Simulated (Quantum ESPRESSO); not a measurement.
# Bands by layer and vacuum level of monolayer MgCl2, strain +3 %, part 2 of 4

Wanted: the bands by layer, the work function or ionisation potential, and valence spectra of monolayer MgCl2, strain +3 %.

Quantum ESPRESSO 7.5; DFT, PBEsol, plane waves, ultrasoft GBRV pseudopotentials, scalar-relativistic.

So far, gap on the k-mesh (eV): step 2 (relaxation) 5.23.

## 3. Self-consistent run

The self-consistent run comes first.

scf.in

```
&control
  calculation = 'scf'
  prefix = 'pes'
  outdir = './tmp'
  pseudo_dir = './pp'
  tprnfor = .true.
/
&system
  ibrav = 0
  nat = 3
  ntyp = 2
  ecutwfc = 40.0
  ecutrho = 200.0
  occupations = 'smearing'
  nbnd = 20
  smearing = 'fd'
  degauss = 0.00147
/
&electrons
  conv_thr = 1.8e-08
  mixing_beta = 0.3
  electron_maxstep = 120
  mixing_mode = 'local-TF'
/
ATOMIC_SPECIES
Cl 35.4500 cl_pbesol_v1.4.uspp.F.UPF
Mg 24.3050 mg_pbesol_v1.4.uspp.F.UPF
CELL_PARAMETERS angstrom
 4.051487600 0.000000000 0.000000000
 0.000000000 4.051487600 0.000000000
 0.000000000 0.000000000 17.661941610
ATOMIC_POSITIONS crystal
Cl 0.000000000 0.500000000 0.570001430
Mg 0.500000000 0.500000000 0.500000000
Cl 0.500000000 0.000000000 0.429998570
K_POINTS automatic
6 6 1 0 0 0
```

On the command line:

```bash
OMP_NUM_THREADS=1 mpirun -n 4 pw.x -nk 4 -in scf.in > scf.out
```

The program printed:

```text
[banner, memory and clock lines left out]
Program PWSCF v.7.5 starts

          URL

     Message from routine setup:
     using ibrav=0 with symmetry is DISCOURAGED, use correct ibrav instead

     G-vector sticks info

     bravais-lattice index     =            0
     lattice parameter (alat)  =       7.6562  a.u.
     unit-cell volume          =    1956.4289 (a.u.)^3
     number of atoms/cell      =            3
     number of atomic types    =            2
     number of electrons       =        24.00
     number of Kohn-Sham states=           20
     kinetic-energy cutoff     =      40.0000  Ry
     charge density cutoff     =     200.0000  Ry
     scf convergence threshold =      1.8E-08
     mixing beta               =       0.3000
     number of iterations used =            8  local-TF  mixing
     Exchange-correlation= SLA  PW   PSX  PSC
                           (   1   4  10   8   0   0   0)

     celldm(1)=   7.656202  celldm(2)=   0.000000  celldm(3)=   0.000000
     celldm(4)=   0.000000  celldm(5)=   0.000000  celldm(6)=   0.000000

     crystal axes: (cart. coord. in units of alat)
               a(1) = (   1.000000   0.000000   0.000000 )
               a(2) = (   0.000000   1.000000   0.000000 )
               a(3) = (   0.000000   0.000000   4.359372 )

     reciprocal axes: (cart. coord. in units 2 pi/alat)
               b(1) = (  1.000000  0.000000  0.000000 )
               b(2) = (  0.000000  1.000000  0.000000 )
               b(3) = (  0.000000  0.000000  0.229391 )

     PseudoPot. # 1 for Cl read from file:
     ./pp/cl_pbesol_v1.4.uspp.F.UPF
     Pseudo is Ultrasoft + core correction, Zval =  7.0
     Generated by new atomic code, or converted to UPF format
     Using radial grid of  909 points,  6 beta functions with:
                l(1) =   0
                l(2) =   0
                l(3) =   1
                l(4) =   1
                l(5) =   2
                l(6) =   2
     Q(r) pseudized with  8 coefficients,  rinner =    1.300   1.300   1.300
                                                       1.300   1.300

     PseudoPot. # 2 for Mg read from file:
     ./pp/mg_pbesol_v1.4.uspp.F.UPF
     Pseudo is Ultrasoft, Zval = 10.0
     Generated by new atomic code, or converted to UPF format
     Using radial grid of  821 points,  7 beta functions with:
                l(1) =   0
                l(2) =   0
                l(3) =   0
                l(4) =   1
                l(5) =   1
                l(6) =   2
                l(7) =   2
     Q(r) pseudized with  8 coefficients,  rinner =    1.200   1.200   1.200
                                                       1.200   1.200

     atomic species   valence    mass     pseudopotential
     Cl                7.00    35.45000     Cl( 1.00)
     Mg               10.00    24.30500     Mg( 1.00)

      8 Sym. Ops. (no inversion) found

   Cartesian axes

     site n.     atom                  positions (alat units)
         1        Cl     tau(   1) = (   0.0000000   0.5000000   2.4848483  )
         2        Mg     tau(   2) = (   0.5000000   0.5000000   2.1796860  )
         3        Cl     tau(   3) = (   0.5000000   0.0000000   1.8745237  )

     number of k points=    10  Fermi-Dirac smearing, width (Ry)=  0.0015
                       cart. coord. in units 2pi/alat
        k(    1) = (   0.0000000   0.0000000   0.0000000), wk =   0.0555556
        k(    2) = (   0.0000000   0.1666667   0.0000000), wk =   0.2222222
        k(    3) = (   0.0000000   0.3333333   0.0000000), wk =   0.2222222
        k(    4) = (   0.0000000  -0.5000000   0.0000000), wk =   0.1111111
        k(    5) = (   0.1666667   0.1666667   0.0000000), wk =   0.2222222
        k(    6) = (   0.1666667   0.3333333   0.0000000), wk =   0.4444444
        k(    7) = (   0.1666667  -0.5000000   0.0000000), wk =   0.2222222
        k(    8) = (   0.3333333   0.3333333   0.0000000), wk =   0.2222222
        k(    9) = (   0.3333333  -0.5000000   0.0000000), wk =   0.2222222
        k(   10) = (  -0.5000000  -0.5000000   0.0000000), wk =   0.0555556

     Dense  grid:    93491 G-vectors     FFT dimensions: (  36,  36, 160)

     Smooth grid:    66939 G-vectors     FFT dimensions: (  32,  32, 135)

     Initial potential from superposition of free atoms

     starting charge      23.6998, renormalised to      24.0000

     negative rho (up, down):  3.268E-02 0.000E+00
     Starting wfcs are   13 randomized atomic wfcs +    7 random wfcs

     per-process dynamical memory:    67.1 Mb

     Self-consistent Calculation

     iteration #  1     ecut=    40.00 Ry     beta= 0.30
     Davidson diagonalization with overlap
     ethr =  1.00E-02,  avg # of iterations =  7.7

     Threshold (ethr) on eigenvalues was too large:
     Diagonalizing with lowered threshold

     Davidson diagonalization with overlap
     ethr =  4.72E-04,  avg # of iterations =  2.0

     negative rho (up, down):  3.292E-02 0.000E+00

     total energy              =    -191.93413577 Ry
     estimated scf accuracy    <       0.11274436 Ry

     iteration #  2     ecut=    40.00 Ry     beta= 0.30
     Davidson diagonalization with overlap
     ethr =  4.70E-04,  avg # of iterations =  1.0

     negative rho (up, down):  3.340E-02 0.000E+00

     total energy              =    -191.89502313 Ry
     estimated scf accuracy    <       0.07411352 Ry

     iteration #  3     ecut=    40.00 Ry     beta= 0.30
     Davidson diagonalization with overlap
     ethr =  3.09E-04,  avg # of iterations =  3.2

     negative rho (up, down):  3.205E-02 0.000E+00

     total energy              =    -191.90576114 Ry
     estimated scf accuracy    <       0.00608552 Ry

     iteration #  4     ecut=    40.00 Ry     beta= 0.30
     Davidson diagonalization with overlap
     ethr =  2.54E-05,  avg # of iterations =  7.5

     negative rho (up, down):  3.074E-02 0.000E+00

     total energy              =    -191.90408703 Ry
     estimated scf accuracy    <       0.00320554 Ry

     iteration #  5     ecut=    40.00 Ry     beta= 0.30
     Davidson diagonalization with overlap
     ethr =  1.34E-05,  avg # of iterations =  2.9

     negative rho (up, down):  3.175E-02 0.000E+00

     total energy              =    -191.90440770 Ry
     estimated scf accuracy    <       0.00016127 Ry

     iteration #  6     ecut=    40.00 Ry     beta= 0.30
     Davidson diagonalization with overlap
     ethr =  6.72E-07,  avg # of iterations =  6.3

     negative rho (up, down):  3.350E-02 0.000E+00

     total energy              =    -191.90443767 Ry
     estimated scf accuracy    <       0.00008520 Ry

     iteration #  7     ecut=    40.00 Ry     beta= 0.30
     Davidson diagonalization with overlap
     ethr =  3.55E-07,  avg # of iterations =  2.8

     negative rho (up, down):  3.292E-02 0.000E+00

     total energy              =    -191.90443482 Ry
     estimated scf accuracy    <       0.00001437 Ry

     iteration #  8     ecut=    40.00 Ry     beta= 0.30
     Davidson diagonalization with overlap
     ethr =  5.99E-08,  avg # of iterations =  2.0

     negative rho (up, down):  3.175E-02 0.000E+00

     total energy              =    -191.90442428 Ry
     estimated scf accuracy    <       0.00000731 Ry

     iteration #  9     ecut=    40.00 Ry     beta= 0.30
     Davidson diagonalization with overlap
     ethr =  3.05E-08,  avg # of iterations =  4.5

     negative rho (up, down):  3.104E-02 0.000E+00

     total energy              =    -191.90441445 Ry
     estimated scf accuracy    <       0.00000253 Ry

     iteration # 10     ecut=    40.00 Ry     beta= 0.30
     Davidson diagonalization with overlap
     ethr =  1.05E-08,  avg # of iterations =  6.1

     negative rho (up, down):  3.093E-02 0.000E+00

     total energy              =    -191.90441345 Ry
     estimated scf accuracy    <       0.00000037 Ry

     iteration # 11     ecut=    40.00 Ry     beta= 0.30
     Davidson diagonalization with overlap
     ethr =  1.53E-09,  avg # of iterations =  4.2

     negative rho (up, down):  3.077E-02 0.000E+00

     total energy              =    -191.90441322 Ry
     estimated scf accuracy    <       0.00000007 Ry

     iteration # 12     ecut=    40.00 Ry     beta= 0.30
     Davidson diagonalization with overlap
     ethr =  3.11E-10,  avg # of iterations =  2.9

     negative rho (up, down):  3.076E-02 0.000E+00

     total energy              =    -191.90441317 Ry
     estimated scf accuracy    <       0.00000002 Ry

     iteration # 13     ecut=    40.00 Ry     beta= 0.30
     Davidson diagonalization with overlap
     ethr =  8.66E-11,  avg # of iterations =  2.0

     negative rho (up, down):  3.075E-02 0.000E+00

     End of self-consistent calculation

          k = 0.0000 0.0000 0.0000 (  8395 PWs)   bands (ev):

   -78.8021 -45.7897 -45.7504 -45.7504 -18.5925 -18.1923  -7.2785  -7.0833
    -7.0833  -6.2486  -5.7588  -5.7588  -0.4972   0.7769   2.0779   2.1826
     2.8388   3.5598   4.0851   5.1440

          k = 0.0000 0.1667 0.0000 (  8361 PWs)   bands (ev):

   -78.8021 -45.7897 -45.7507 -45.7503 -18.5444 -18.1947  -7.5812  -7.0979
    -7.0478  -6.2687  -5.8591  -5.7488  -0.0431   1.1123   2.3242   2.4053
     3.0809   3.7520   4.2027   4.8130

          k = 0.0000 0.3333 0.0000 (  8362 PWs)   bands (ev):

   -78.8021 -45.7896 -45.7515 -45.7503 -18.4277 -18.2187  -8.1190  -7.1318
    -6.9735  -6.3746  -5.9349  -5.7307   0.6801   1.9500   2.9886   3.0246
     3.4979   3.9498   4.2992   4.5776

          k = 0.0000-0.5000 0.0000 (  8340 PWs)   bands (ev):

   -78.8021 -45.7895 -45.7518 -45.7503 -18.3267 -18.2724  -8.3522  -7.2033
    -6.9346  -6.3568  -5.9798  -5.7227   0.9551   2.8705   2.9898   3.4286
     3.8833   4.0231   4.3385   4.4014

          k = 0.1667 0.1667 0.0000 (  8371 PWs)   bands (ev):

   -78.8021 -45.7896 -45.7507 -45.7507 -18.4993 -18.1942  -7.6848  -7.2828
    -6.9986  -6.2735  -6.0153  -5.7290   0.4346   1.4517   2.5464   2.6147
     3.2368   3.9538   4.1171   4.5974

          k = 0.1667 0.3333 0.0000 (  8375 PWs)   bands (ev):

   -78.8021 -45.7895 -45.7515 -45.7507 -18.3909 -18.2098  -8.1297  -7.2437
    -7.0115  -6.3837  -6.1191  -5.7429   1.2324   2.1544   2.8811   3.1198
     3.5219   3.9335   4.2499   4.5615

          k = 0.1667-0.5000 0.0000 (  8372 PWs)   bands (ev):

   -78.8021 -45.7895 -45.7518 -45.7507 -18.2973 -18.2561  -8.3518  -7.1426
    -7.1238  -6.3760  -6.1461  -5.7707   1.6043   2.4949   2.5974   3.5563
     4.0117   4.1269   4.5278   4.5878

          k = 0.3333 0.3333 0.0000 (  8347 PWs)   bands (ev):

   -78.8021 -45.7894 -45.7514 -45.7514 -18.3063 -18.2013  -8.3042  -7.3881
    -6.9299  -6.4540  -6.3720  -5.8104   1.7400   2.2082   2.7981   3.3214
     4.0185   4.3871   4.4725   4.7413

          k = 0.3333-0.5000 0.0000 (  8344 PWs)   bands (ev):

   -78.8021 -45.7894 -45.7518 -45.7514 -18.2371 -18.2230  -8.4550  -7.3483
    -6.9607  -6.4530  -6.4414  -5.8749   1.7898   1.8546   2.7427   4.1455
     4.1494   4.7731   4.9682   5.3452

          k =-0.5000-0.5000 0.0000 (  8324 PWs)   bands (ev):

   -78.8021 -45.7894 -45.7518 -45.7518 -18.2063 -18.2063  -8.5632  -7.3466
    -6.9114  -6.5150  -6.5150  -5.9555   1.5437   1.5437   2.8554   4.2334
     4.8286   5.4264   5.8006   6.1524

     the Fermi energy is    -4.3169 ev

!    total energy              =    -191.90441321 Ry
     estimated scf accuracy    <          1.7E-09 Ry
     smearing contrib. (-TS)   =       0.00000000 Ry
     internal energy E=F+TS    =    -191.90441321 Ry

     The total energy is F=E-TS. E is the sum of the following terms:
     one-electron contribution =    -565.29703789 Ry
     hartree contribution      =     279.80536832 Ry
     xc contribution           =     -35.36329215 Ry
     ewald contribution        =     128.95054851 Ry

     convergence has been achieved in  13 iterations

     negative rho (up, down):  3.075E-02 0.000E+00

     Forces acting on atoms (cartesian axes, Ry/au):

     atom    1 type  1   force =     0.00000000    0.00000000    0.00069324
     atom    2 type  2   force =     0.00000000    0.00000000    0.00000000
     atom    3 type  1   force =     0.00000000    0.00000000   -0.00069324

     Total force =     0.000980     Total SCF correction =     0.000069

     XML data file, charge density, pseudopotentials, collected wavefunctions

                                        0.00s GPU  (     192 calls)
```

Wall time 35 s (4 MPI ranks of Intel Xeon at 2.70GHz, shared host).

This step gave:

```
free energy  : -2610.9926 eV
Fermi energy : -4.317 eV
```

## 4. Planar potential and vacuum level

pp.x writes the bare plus Hartree potential and average.x takes its planar mean, whose flat part in the vacuum is the vacuum level.

pp.in

```
&inputpp
  prefix = 'pes'
  outdir = './tmp'
  filplot = 'v.dat'
  plot_num = 11
/
```

average.in

```
1
v.dat
1.0
400
3
3.779
```

On the command line:

```bash
OMP_NUM_THREADS=1 pp.x -in pp.in > pp.out
OMP_NUM_THREADS=1 average.x < average.in > average.out
```

The program printed:

```text
[banner, memory and clock lines left out]
Program POST-PROC v.7.5 starts

          URL

     ./tmp/pes.save/

     IMPORTANT: XC functional enforced from input :
     Exchange-correlation= PBESOL
                           (   1   4  10   8   0   0   0)
     Any further DFT definition will be discarded
     Please, verify this is what you really want

     G-vector sticks info

     negative rho (up, down):  3.075E-02 0.000E+00

     Calling punch_plot, plot_num =  11
     Writing data to file  v.dat
     Message from routine chdens:
     namelist plot not found or invalid, exiting
```

Run time: 5 s. Hardware: 1 MPI rank.

This step gave:

```yaml
ionisation_potential_upper_face: 8.041 eV
upper_vacuum_level_less_the_lowest_empty_level_kohn_sham_affinity: 2.816 eV
ionisation_potential_lower_face: 8.041 eV
```

From the valence-band maximum. Planar mean, electrostatic potential against z:

z (Å), planar mean, electrostatic potential (eV) and a bar from the least value:
```
        0       8.04 ##############################
        1       8.04 ##############################
        2       8.04 ##############################
        3       8.04 ##############################
        4       8.04 ##############################
        5       8.04 ##############################
        6       7.91 ##############################
        7       4.17 #####################
        8      -1.14 ########
        9      -0.89 ########
       10      -4.31 
       11       6.78 ###########################
       12       8.00 ##############################
       13       8.04 ##############################
       14       8.04 ##############################
       15       8.04 ##############################
       16       8.04 ##############################
       17       8.04 ##############################
```

(Continued in part 3 of 4.)

[Logs are printed without paths, hosts, clocks, repeated set-up lines and the standing remarks that a program may print on its own settings, such as how far it seeks lower states.]

[Hosts, paths, dates, database ids (printed as entryN), source tags and the programs' standing remarks are cut or masked in the printed files.]

[Maps of the electrostatic potential energy from the unnamed code leave out the sawtooth potential of an applied field or a dipole correction, so their vacuum need not be flat; work functions include it.]
